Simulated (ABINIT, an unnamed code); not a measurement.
# Mo (Im-3m): electron-phonon coupling, part 6 of 7

How strong is the electron-phonon coupling in Mo (Im-3m)?

ABINIT 10.8.3; DFT PBE, scalar-relativistic, plane waves, PseudoDojo norm-conserving pseudopotentials.

So far, electron-phonon coupling constant: step 10 (coupling on the Fermi surface) 0.397; step 11 (integration Gaussian, broadening 0.005 Ha) 0.462. Also logarithmic mean frequency weighted by the coupling (K): step 10 266; step 11 266. The relaxed cell has a = 3.161 Å (conventional setting).

### Step 12. Coupling on the Fermi surface

The same sum with Gaussians of 0.27 eV shows how far λ hangs on the way of summing.

The input, eph.abi:

```
# electron-phonon driver
optdriver 7
eph_task 1
getwfk_filepath "nscfo_WFK"
getddb_filepath "all_DDB"
getdvdb_filepath "all_DVDB"
ddb_ngqpt 6 6 6
eph_intmeth 1
eph_fsmear 0.01
eph_fsewin 0.15
symdynmat 0
dipdip 0
dipquad 0
quadquad 0
ph_ngqpt 18 18 18
ph_nqshift 1
ph_qshift 0.0 0.0 0.0
ph_intmeth 1
ph_smear 3.0 meV
ph_ndivsm 8
ph_nqpath 6
ph_qpath 
    0.0 0.0 0.0
    0.5 -0.5 0.5
    0.0 0.0 0.5
    0.0 0.0 0.0
    0.25 0.25 0.25
    0.5 -0.5 0.5
prtphdos 0

# basis, mesh and filling
ecut 36.0
ngkpt 24 24 24
nshiftk 1
shiftk 0.0 0.0 0.0
istwfk *1
occopt 7
tsmear 0.01
nband 13
nstep 100
diemac 1000000.0
prtebands 0
prtgsr 0

# cell and atoms
acell 5.173722897 5.173722897 5.173722897
rprim 
    -0.5773502692 0.5773502692 0.5773502692
    0.5773502692 -0.5773502692 0.5773502692
    0.5773502692 0.5773502692 -0.5773502692
ntypat 1
znucl 42
natom 1
typat 1
xred 
    0.0 0.0 0.0
pp_dirpath "./pseudo"
pseudos "Mo.upf"
```

Launch:

```console
$ OMP_NUM_THREADS=1 mpirun -n 16 abinit eph.abi > eph.log
```

Numbers of over 12 decimals in the logs are rounded to 6 here.

eph.abo, the main output file:

```text
[banners, grids, parts of the stress and lines that vanish by symmetry left out]
- input  file    -> eph.abi
- output file    -> eph.abo
- root for input  files -> ephi
[...]
Symmetries : space group Im -3 m (#229); Bravais cI (body-center cubic)
[...]
mpw =        1144          nfft =       27000          nkpt =         413
[...]
== DATASET  1 ==================================================================
[...]
cutoff_energies: {ecut:  36.0, pawecutdg:  -1.0, }
[...]
Total number of k-points in the full mesh: 13824
[...]
lambda=   0.5266
[...]
fcart      0.0000000000E+00  0.0000000000E+00  0.0000000000E+00
           strten      0.0000000000E+00  0.0000000000E+00  0.0000000000E+00
================================================================================

[key lines of the parts left out:]
Fermi level:   1.70588444E+01 (eV)
```

Numbers from this step:

* electron-phonon coupling constant: 0.5266
* logarithmic mean frequency weighted by the coupling: 267.6 K

Couplings of single modes at the solved wavevectors; frequencies and widths converted from Hartree. Mode couplings, the first 40 of 45 rows:

| q (fractions) | mode | frequency (cm⁻¹) | lambda | linewidth (GHz) |
| --- | --- | --- | --- | --- |
| 0.1667 0 0 | 1 | 76.4 | 0.1027 | 4.18 |
| 0.1667 0 0 | 2 | 93.8 | 0.1107 | 6.8 |
| 0.1667 0 0 | 3 | 145.5 | 0.0763 | 11.27 |
| 0.3333 0 0 | 1 | 144.5 | 0.1189 | 17.32 |
| 0.3333 0 0 | 2 | 164 | 0.0749 | 14.05 |
| 0.3333 0 0 | 3 | 228.9 | 0.1658 | 60.61 |
| 0.5 0 0 | 1 | 149.5 | 0.7427 | 115.8 |
| 0.5 0 0 | 2 | 198.3 | 0.0605 | 16.59 |
| 0.5 0 0 | 3 | 263.3 | 0.1053 | 50.9 |
| 0.1667 0.1667 0 | 1 | 141.7 | 0.1058 | 14.82 |
| 0.1667 0.1667 0 | 2 | 144.1 | 0.1656 | 24 |
| 0.1667 0.1667 0 | 3 | 210.9 | 0.0688 | 21.32 |
| 0.3333 0.1667 0 | 1 | 178.5 | 0.1932 | 42.92 |
| 0.3333 0.1667 0 | 2 | 197.5 | 0.0857 | 23.32 |
| 0.3333 0.1667 0 | 3 | 241.7 | 0.0883 | 35.97 |
| 0.3333 0.3333 0 | 1 | 209.2 | 0.0844 | 25.76 |
| 0.3333 0.3333 0 | 2 | 226.4 | 0.122 | 43.61 |
| 0.3333 0.3333 0 | 3 | 226.4 | 0.122 | 43.61 |
| 0.1667 0.1667 0.1667 | 1 | 190.8 | 0.0671 | 17.04 |
| 0.1667 0.1667 0.1667 | 2 | 190.8 | 0.0671 | 17.04 |
| 0.1667 0.1667 0.1667 | 3 | 225.4 | 0.1143 | 40.52 |
| 0.3333 0.1667 0.1667 | 1 | 201.2 | 0.1267 | 35.79 |
| 0.3333 0.1667 0.1667 | 2 | 214.7 | 0.1062 | 34.16 |
| 0.3333 0.1667 0.1667 | 3 | 232.1 | 0.14 | 52.6 |
| -0.1667 0.1667 0.1667 | 1 | 107.8 | 0.0892 | 7.23 |
| -0.1667 0.1667 0.1667 | 2 | 107.8 | 0.0892 | 7.23 |
| -0.1667 0.1667 0.1667 | 3 | 203.6 | 0.0612 | 17.69 |
| -0.3333 0.3333 0.1667 | 1 | 157.5 | 0.1767 | 30.56 |
| -0.3333 0.3333 0.1667 | 2 | 166.9 | 0.2453 | 47.68 |
| -0.3333 0.3333 0.1667 | 3 | 241.5 | 0.142 | 57.78 |
| 0.5 0.5 0.1667 | 1 | 163 | 0.5279 | 97.84 |
| 0.5 0.5 0.1667 | 2 | 217.2 | 0.0935 | 30.76 |
| 0.5 0.5 0.1667 | 3 | 249.7 | 0.1125 | 48.93 |
| -0.3333 0.5 0.1667 | 1 | 188.1 | 0.3127 | 77.2 |
| -0.3333 0.5 0.1667 | 2 | 204.7 | 0.1876 | 54.87 |
| -0.3333 0.5 0.1667 | 3 | 246.2 | 0.14 | 59.2 |
| -0.3333 0.3333 0.3333 | 1 | 181.8 | 0.4414 | 101.8 |
| -0.3333 0.3333 0.3333 | 2 | 181.8 | 0.4414 | 101.8 |
| -0.3333 0.3333 0.3333 | 3 | 257.1 | 0.2904 | 133.9 |
| 0.5 0.5 0.3333 | 1 | 183.9 | 0.5855 | 138.1 |

ω_log is not in the output file: it is worked out here from the mode couplings with the weights of the stars. The run also writes an interpolated α²F; it is smeared by 3 meV, which distorts soft spectra, and is not used here.

λ sums to 0.53 on the q mesh, where the acoustic modes at Γ count as zero, against 0.40 by tetrahedra; the strongest single coupling, 0.87, is that of mode 1 at q = (0.5 0.5 0.5).

### Step 13. The ways of summing compared

On a dense enough mesh, tetrahedra and narrow Gaussians give the same coupling.

λ by way of summing:

| Fermi-surface sums | lambda (q mesh) | ω_log (K) |
| --- | --- | --- |
| tetrahedra | 0.3966 | 265.9 |
| Gaussian 0.005 Ha | 0.4617 | 266.4 |
| Gaussian 0.01 Ha | 0.5266 | 267.6 |

An estimate of Tc was made after this but is left out: it hangs exponentially on λ, which these sums or this cell don't settle.

On the q mesh λ spans 0.40 to 0.53, so the value hangs on the way of summing and is not settled.

### Step 14. Cross-check with the unnamed code

A second program on the same cell, potentials, cutoff and meshes tests the implementation of the phonon response, not its convergence. Its couplings are summed in its own way.

This step: DFT PBE, scalar-relativistic, plane waves, PseudoDojo norm-conserving pseudopotentials (unnamed code).

The input, input.yaml:

```yaml
crystal:
  lattice:
    - [-1.5806789505, 1.5806789505, 1.5806789505]
    - [1.5806789505, -1.5806789505, 1.5806789505]
    - [1.5806789505, 1.5806789505, -1.5806789505]
  atoms:
    - { symbol: Mo, position: [0.0, 0.0, 0.0] }
kpoints:
  mp_grid: { grid: [12, 12, 12] }
hamiltonian:
  xc: pbe
  pseudopotentials: { kind: nc, accuracy: standard }
scf:
  occupations: { method: gaussian, width: 0.27211 }
output:
  eigenvalues: true
basis:
  ecutwfc: 979.61
phonons:
  method: dfpt
  qmesh: [6, 6, 6]
  temperatures: { t_max: 1000, t_step: 50 }
  qpath:
    path:
      - [[0.0, 0.0, 0.0], [0.5, -0.5, 0.5], [0.0, 0.0, 0.5], [0.0, 0.0, 0.0], [0.25, 0.25, 0.25], [0.5, -0.5, 0.5]]
      - [[0.25, 0.25, 0.25], [0.0, 0.0, 0.5]]
    npoints: 10
  electrical_resistivity: { temperatures: [77, 300], mesh: [24, 24, 24] }
```

Launch:

```console
$ dft run input.yaml --threads 16 --pin off --max-ram 32768MiB --backend cpu --events-out ev --progress --plain --runs-dir out
```

The program printed:

```text
Warning: basis.ecutwfc = 979.61 eV is below the records' recommended 1088.45545 eV, and the density's cutoff is lower with it unless basis.ecutrho_ratio is high enough to keep the records' density cutoff: compare with a run at a higher cutoff
Engine: dft, aarch64-unknown-linux-gnu
Pseudopotentials: kind: nc
Pseudopotential: Mo, nc, valence charge 14, recommended cutoff 1088.45545 eV (normal), Mo.nc.paw (PseudoDojo's, or run here from an input of PseudoDojo's; its table is named by hamiltonian.pseudopotentials.accuracy)
Functional definition: PBE
  parameter kappa = 0.804
  parameter beta = 0.066725
  exchange = pbe_x(kappa = kappa, mu = beta*pi^2/3)
  correlation = pbe_c(beta = beta)
Crystal: 1 atoms, lattice volume = 15.798 Å³
Basis set: ecut = 979.61 eV, 1061 PW (Γ), exchange–correlation on 60×60×60 points (8 copies of the dense FFT grid, shifted against one another)
Bands: 11, of which v1, the nominal top of the filled ones, is band 7 counted from 1 (6 counted from 0)
Symmetry: 48 space group operations
k-points: 72 of 1728
Non-local potential: Mo, projectors of the file, l = 0: 2, l = 1: 2, l = 2: 2
Initial density: superposition of atomic densities (chi_scale 0.1, normalization cell)
Initial wavefunctions: pseudopotential atomic-orbital guess
Functional: x = pbe(κ = 0.804, μ = 0.219515), c = pbe(β = 0.066725)
SCF iter   1: F=—  HF=-1913.000856 eV  |F-HF|=—  |Δ(HF+E_count)|=         —  Δρ=1.09e-1  dr2=1.76e0  ethr=3.10e-3  ⟨swp⟩=5.7  Hψ=5393  notcnv=0
preconditioner: auto → none  [metal: Δε(μ)=0.054 eV  Ē_g=8.563 eV  σ=0.272 eV  W_gap=0.11  n_scr=0 (ndim 8)  ℏωp=22.9 eV  f_vac=0.000  D(μ)=0.51/eV (n_scr^D=0)]
SCF iter   2: F=—  HF=-1912.401133 eV  |F-HF|=—  |Δ(HF+E_count)|=   6.00e-1  Δρ=3.34e-2  dr2=5.67e-2  ethr=3.10e-3  ⟨swp⟩=2.4  Hψ=2124  notcnv=0  defer=3
SCF iter   3: F=—  HF=-1912.396427 eV  |F-HF|=—  |Δ(HF+E_count)|=   4.71e-3  Δρ=1.31e-2  dr2=8.10e-3  ethr=4.05e-4  ⟨swp⟩=1.0  Hψ=837  notcnv=0  defer=3
SCF iter   4: F=—  HF=-1912.396262 eV  |F-HF|=—  |Δ(HF+E_count)|=   1.65e-4  Δρ=6.07e-4  dr2=1.57e-5  ethr=5.79e-5  ⟨swp⟩=1.0  Hψ=795  notcnv=0  defer=3
SCF iter   5: F=—  HF=-1912.396324 eV  |F-HF|=—  |Δ(HF+E_count)|=   6.22e-5  Δρ=1.13e-4  dr2=2.21e-7  ethr=1.12e-7  ⟨swp⟩=3.0  Hψ=1532  notcnv=0  defer=3
SCF iter   6: F=—  HF=-1912.396325 eV  |F-HF|=—  |Δ(HF+E_count)|=   4.71e-7  Δρ=6.34e-6  dr2=2.41e-9  ethr=1.58e-9  ⟨swp⟩=2.3  Hψ=1234  notcnv=0  defer=3
SCF iter   7: F=—  HF=-1912.396325 eV  |F-HF|=—  |Δ(HF+E_count)|=  3.90e-10  Δρ=1.35e-6  dr2=4.57e-11  ethr=1.72e-11  ⟨swp⟩=2.2  Hψ=1281  notcnv=0  defer=3
SCF iter   8: F=-1912.396325 eV  HF=-1912.396325 eV  |F-HF|=2.27e-13  |Δ(HF+E_count)|=  4.77e-12  Δρ=1.01e-7  dr2=4.95e-13  ethr=1.00e-12  ⟨swp⟩=9.0  Hψ=5344  notcnv=0
SCF 1 converged in 8 iterations: F = -1912.396325 eV  dr2 = 4.95e-13
NSCF: frozen V_eff on 72 k-points
WARN: eigensolver did not converge in 33 slots of this pass, the one above among them; of largest residual over every band (k=21): 1 band(s) unlocked (lowest unlocked band 10, counted from 0; max residual 2.69e-2 eV among the unlocked bands, 2.69e-2 eV over every band); of lowest unlocked band (k=1): band 10
NSCF: frozen V_eff on 163 k-points
DFPT response loops at q = (0, 0, 0) (fractional): preconditioner auto → Kerker (q_TF=auto, 2.674 Å⁻¹) (partly filled bands, converged f_vac=0.000); β = 1.00, the filter's whole step (`scf.mixing.beta` (0.50) is not read by the response loops under this deck's `scf.mixing.preconditioner`; to damp them name `kerker` or `kerker_dos`, under which they read `scf.mixing.beta`, and type it under 1.00, their step now; both keys bind the ground state too); Broyden in place of MSR1
NSCF: frozen V_eff on 1872 k-points
DFPT response loops at q = (0, 0, 0.166667) (fractional): mixed as the last ones told, above
NSCF: frozen V_eff on 1872 k-points
DFPT response loops at q = (0, 0, 0.333333) (fractional): mixed as the last ones told, above
NSCF: frozen V_eff on 952 k-points
DFPT response loops at q = (0, 0, -0.5) (fractional): mixed as the last ones told, above
NSCF: frozen V_eff on 3456 k-points
DFPT response loops at q = (0, 0.166667, 0.166667) (fractional): mixed as the last ones told, above
NSCF: frozen V_eff on 3456 k-points
DFPT response loops at q = (0, 0.166667, 0.333333) (fractional): mixed as the last ones told, above
NSCF: frozen V_eff on 1872 k-points
DFPT response loops at q = (0, 0.333333, 0.333333) (fractional): mixed as the last ones told, above
NSCF: frozen V_eff on 1872 k-points
DFPT response loops at q = (0.166667, 0.166667, 0.166667) (fractional): mixed as the last ones told, above
NSCF: frozen V_eff on 1752 k-points
DFPT response loops at q = (0.166667, 0.166667, 0.333333) (fractional): mixed as the last ones told, above
NSCF: frozen V_eff on 1020 k-points
DFPT response loops at q = (0.166667, 0.166667, -0.166667) (fractional): mixed as the last ones told, above
NSCF: frozen V_eff on 1872 k-points
DFPT response loops at q = (0.166667, 0.333333, -0.333333) (fractional): mixed as the last ones told, above
NSCF: frozen V_eff on 1872 k-points
DFPT response loops at q = (0.166667, -0.5, -0.5) (fractional): mixed as the last ones told, above
NSCF: frozen V_eff on 3456 k-points
DFPT response loops at q = (0.166667, -0.5, -0.333333) (fractional): mixed as the last ones told, above
NSCF: frozen V_eff on 1020 k-points
DFPT response loops at q = (0.333333, 0.333333, -0.333333) (fractional): mixed as the last ones told, above
NSCF: frozen V_eff on 1872 k-points
DFPT response loops at q = (0.333333, -0.5, -0.5) (fractional): mixed as the last ones told, above
NSCF: frozen V_eff on 326 k-points
DFPT response loops at q = (-0.5, -0.5, -0.5) (fractional): mixed as the last ones told, above
SCF iter   1: F=—  HF=-1913.000856 eV  |F-HF|=—  |Δ(HF+E_count)|=         —  Δρ=1.09e-1  dr2=1.76e0  ethr=3.10e-3  ⟨swp⟩=5.7  Hψ=5393  notcnv=0
SCF iter   2: F=—  HF=-1912.401133 eV  |F-HF|=—  |Δ(HF+E_count)|=   6.00e-1  Δρ=3.34e-2  dr2=5.67e-2  ethr=3.10e-3  ⟨swp⟩=2.4  Hψ=2124  notcnv=0  defer=3
SCF iter   3: F=—  HF=-1912.396427 eV  |F-HF|=—  |Δ(HF+E_count)|=   4.71e-3  Δρ=1.31e-2  dr2=8.10e-3  ethr=4.05e-4  ⟨swp⟩=1.0  Hψ=837  notcnv=0  defer=3
SCF iter   4: F=—  HF=-1912.396262 eV  |F-HF|=—  |Δ(HF+E_count)|=   1.65e-4  Δρ=6.07e-4  dr2=1.57e-5  ethr=5.79e-5  ⟨swp⟩=1.0  Hψ=795  notcnv=0  defer=3
SCF iter   5: F=—  HF=-1912.396324 eV  |F-HF|=—  |Δ(HF+E_count)|=   6.22e-5  Δρ=1.13e-4  dr2=2.21e-7  ethr=1.12e-7  ⟨swp⟩=3.0  Hψ=1532  notcnv=0  defer=3
[...]
E_ewald      = -1624.479090
  E_smearing   = -0.014433  (= −TS)
  E_closure    = -0.000000  (closes the sum)
  Σ components = -1912.396325   (vs F -1912.396325, Δ=0.00e0)
--- Band table (eV; the first three rows and the last of 72) ---
  k-point 0: bands = [... 3 lower, -13.4683, 13.9138, 19.7691, 19.7691, 19.7691, 22.7485, 22.7485, 36.0231]
  k-point 1: bands = [... 3 lower, -13.4691, 14.2138, 19.6018, 19.7379, 20.0529, 22.5168, 22.7545, 36.2337]
  k-point 2: bands = [... 3 lower, -13.4711, 15.0074, 19.1763, 19.5914, 20.8774, 22.1900, 22.7948, 36.5152]
  k-point 71: bands = [... 3 lower, -14.4025, 15.7524, 15.7524, 25.0305, 25.0305, 25.0305, 30.1201, 30.1201]
--- Phonons (Γ-DFPT): 1 representative perturbation + reference (Σ response iterations 4) ---
  ASR residual: 1.955e-4 → 0.000e0 eV/Å²; symmetrization residual: 8.132e-20 eV/Å²
  ASR residual per site (eV/Å²): 1.95e-4
  Γ frequencies (cm⁻¹): 0.00 0.00 0.00
--- Phonons (arbitrary-q DFPT): 16 irreducible q on the 6×6×6 mesh ---
  q = [0.0000, 0.0000, 0.0000] (star 1, of the zone-centre solve; hermiticity 2.32e-24, symmetrization 1.11e-15): -0.00 -0.00 -0.00
  q = [0.0000, 0.0000, 0.1667] (star 12, 2 solved perturbations in 1446 linear systems a pass and spin channel, the states on 936 of 1728 k-point pairs; hermiticity 2.04e-13, symmetrization 1.28e-13): 76.36 93.83 145.51
  q = [0.0000, 0.0000, 0.3333] (star 12, 2 solved perturbations in 1446 linear systems a pass and spin channel, the states on 936 of 1728 k-point pairs; hermiticity 2.98e-14, symmetrization 5.73e-14): 144.47 164.00 228.90
  q = [0.0000, 0.0000, -0.5000] (star 6, 2 solved perturbations in 756 linear systems a pass and spin channel, the states on 476 of 1728 k-point pairs; hermiticity 4.40e-14, symmetrization 1.13e-13): 149.50 198.25 263.24
  q = [0.0000, 0.1667, 0.1667] (star 24, 2 solved perturbations in 2664 linear systems a pass and spin channel, the states on 1728 of 1728 k-point pairs; hermiticity 5.05e-9, symmetrization 7.76e-14): 141.73 144.13 210.86
  q = [0.0000, 0.1667, 0.3333] (star 48, 3 solved perturbations on 1728 of 1728 k-point pairs: no pair is spared here; hermiticity 6.17e-9, symmetrization 2.21e-17): 178.46 197.51 241.66
  q = [0.0000, 0.3333, 0.3333] (star 8, 1 solved perturbation on 936 of 1728 k-point pairs; hermiticity 8.26e-14, symmetrization 7.31e-14): 209.24 226.38 226.38
  q = [0.1667, 0.1667, 0.1667] (star 8, 1 solved perturbation on 936 of 1728 k-point pairs; hermiticity 1.64e-13, symmetrization 8.07e-14): 190.83 190.83 225.41
  q = [0.1667, 0.1667, 0.3333] (star 12, 2 solved perturbations in 1386 linear systems a pass and spin channel, the states on 876 of 1728 k-point pairs; hermiticity 1.13e-13, symmetrization 5.98e-14): 201.23 214.69 232.06
  q = [0.1667, 0.1667, -0.1667] (star 6, 2 solved perturbations in 804 linear systems a pass and spin channel, the states on 510 of 1728 k-point pairs; hermiticity 1.12e-13, symmetrization 8.17e-14): 107.78 107.78 203.59
  q = [0.1667, 0.3333, -0.3333] (star 24, 3 solved perturbations on 936 of 1728 k-point pairs; hermiticity 1.35e-8, symmetrization 2.16e-14): 157.48 166.93 241.53
  q = [0.1667, -0.5000, -0.5000] (star 12, 2 solved perturbations in 1446 linear systems a pass and spin channel, the states on 936 of 1728 k-point pairs; hermiticity 1.10e-13, symmetrization 4.74e-14): 163.01 217.17 249.72
  q = [0.1667, -0.5000, -0.3333] (star 24, 2 solved perturbations in 2664 linear systems a pass and spin channel, the states on 1728 of 1728 k-point pairs; hermiticity 2.28e-9, symmetrization 3.76e-14): 188.13 204.75 246.15
  q = [0.3333, 0.3333, -0.3333] (star 6, 2 solved perturbations in 804 linear systems a pass and spin channel, the states on 510 of 1728 k-point pairs; hermiticity 2.10e-14, symmetrization 7.33e-14): 181.79 181.79 257.11
  q = [0.3333, -0.5000, -0.5000] (star 12, 2 solved perturbations in 1446 linear systems a pass and spin channel, the states on 936 of 1728 k-point pairs; hermiticity 3.91e-14, symmetrization 5.43e-14): 183.89 212.53 224.88
  q = [-0.5000, -0.5000, -0.5000] (star 1, 1 solved perturbation on 163 of 1728 k-point pairs; hermiticity 6.18e-14, symmetrization 4.85e-13, the responses' own estimated error 1.9e-7 eV/Å²): 189.64 189.64 189.64
  sum rule: each row above includes the acoustic sum rule's correction from the zone centre's row sums; it moved no ω² by more than (0.74 cm⁻¹)²
  mesh force constants: q→R imaginary residual 0.00e0; ASR residual 1.955e-4 → 0.000e0 eV/Å²; symmetrization residual 8.882e-15 eV/Å²
  interpolated dispersion: 62 rows × 3 modes
  density of states and harmonic sums: on the 30×30×30 q-mesh, interpolated from the force constants of a 6×6×6 supercell (no non-analytic term)
  largest difference from the sums on the solved wave vectors: F 4.10e-3 eV, S 5.29e-6 and C_V 1.25e-6 eV/K
  zero-point energy: 0.035642 eV/cell   skipped modes (ω ≤ 0): 3   left out of the sums: 3.70e-5 of the cell's modes: C_V's classical limit lies that fraction below 3 k_B per atom; for a crystal, a wire or a layer, F and S can be off by more, and a phonons.interpolated_qmesh denser along its periods is the remedy for the sampling
--- Electrical resistivity: potentials and phonons of a 6×6×6 supercell ---
  scattering by harmonic phonons alone, with no dipole-dipole term; scattering by other electrons, impurities, surfaces and spin disorder is left out, and so is spin–orbit coupling
  the resistivity is that of a variational response, whose dependence on the energy is improved iteratively
  at the Fermi level of each mesh (of a tensor a third of its trace):
           mesh   spin    states/(eV spin)  plasma energy (eV)         λ      λ_tr    ħω_log (meV)
       24×24×24                     0.3005              8.4521    0.4420    0.4077          22.013
       12×12×12                     0.3011              8.2628    0.4383    0.4006          22.057
          6×6×6                     0.2998              7.1947    0.4409    0.4068          22.138
  resistivity on the deck's mesh, µΩ·cm:
     T (K)       trace/3  mesh converged            xx            yy            zz    lowest order   relaxation time
     77.00     5.5674e-1              no     5.5674e-1     5.5674e-1     5.5674e-1       7.2964e-1         6.0466e-1
    300.00      5.9708e0              no      5.9708e0      5.9708e0      5.9708e0        6.4581e0          6.4394e0
  mean free path at 77 K (of a tensor a third of its trace): 138 nm by what each carries, 110 by the Fermi surface alone
  Hall coefficient in a weak field at 77 K (a third of the trace): 1.870e-10 m³/C (as a tensor it moves by 2.7 % between the two finest meshes); by each state's relaxation time: 2.027e-10 m³/C; by a constant relaxation time: 9.116e-11 m³/C
  mean free path at 300 K (of a tensor a third of its trace): 11.9 nm by what each carries, 10.3 by the Fermi surface alone
  Hall coefficient in a weak field at 300 K (a third of the trace): 1.841e-10 m³/C (as a tensor it moves by 3.0 % between the two finest meshes); by each state's relaxation time: 1.917e-10 m³/C; by a constant relaxation time: 9.164e-11 m³/C
  the resistivity times a path that all electrons share, by the Fermi surface of the deck's mesh alone (a third of the trace): 6.123e-16 Ω·m²
  not converged in the mesh (λ_tr; the resistivity at 77 K by 3.05 %; the resistivity at 300 K by 3.15 %): between neighbouring meshes, the two finest first, λ moves by 0.83 % and 0.60 %, λ_tr by 1.74 % and 1.54 % and the resistivity by up to 3.15 % and 36.00 %; an estimate, no bound, puts it up to 4.3e-7 % above the Boltzmann equation's exact value after up to 5 iterations (at most 30 are made, fewer where the estimate is under 1.0e-6 % of each spin channel's own resistivity)
  vibrations of 216 cells: unjudged by the run; compare a larger repeat
  the changes of the potential over all sites missed a rigid shift's by 0.00 % (the site terms' by 0.00 %)
  at the force constants' own smearing the fine mesh and the k-points of their solves give squared frequencies that differ by 24.1 % of the larger at the most, at (-0.5, -0.5, -0.5)
[key lines of the parts left out:]
SCF converged after 8 iterations
Free energy (F): -1912.396325 eV
Fermi energy:    21.063102 eV
```

The job ended after 4.4 min (16 threads; peak memory 8.3 GiB; 64 min of CPU time).

Numbers from this step:

```
sum-rule residual before enforcement                               : 1.95e-4 eV/Å²
mean frequency                                                     : 191.6 cm⁻¹
Debye temperature (second moment)                                  : 365 K
logarithmic mean frequency                                         : 185.6 cm⁻¹
electron-phonon coupling constant                                  : 0.4420
logarithmic mean frequency weighted by the coupling                : 255.5 K
lowest mode on the q mesh (acoustic ones at the zone centre apart) : 76.36 cm⁻¹
zero-point energy per atom                                         : 35.64 meV
vibrational entropy at 300 K                                       : 28.75 J/(mol atoms K)
```

(Continued in part 7 of 7.)

[Host names and launcher messages were left out of these logs when they were recorded.]

[Logs are printed without paths, hosts, clocks, repeated set-up lines and the standing remarks that a program may print on its own settings, such as how far it seeks lower states.]

[Hosts, paths, dates, database ids (printed as entryN), source tags and the programs' standing remarks are cut or masked in the printed files.]
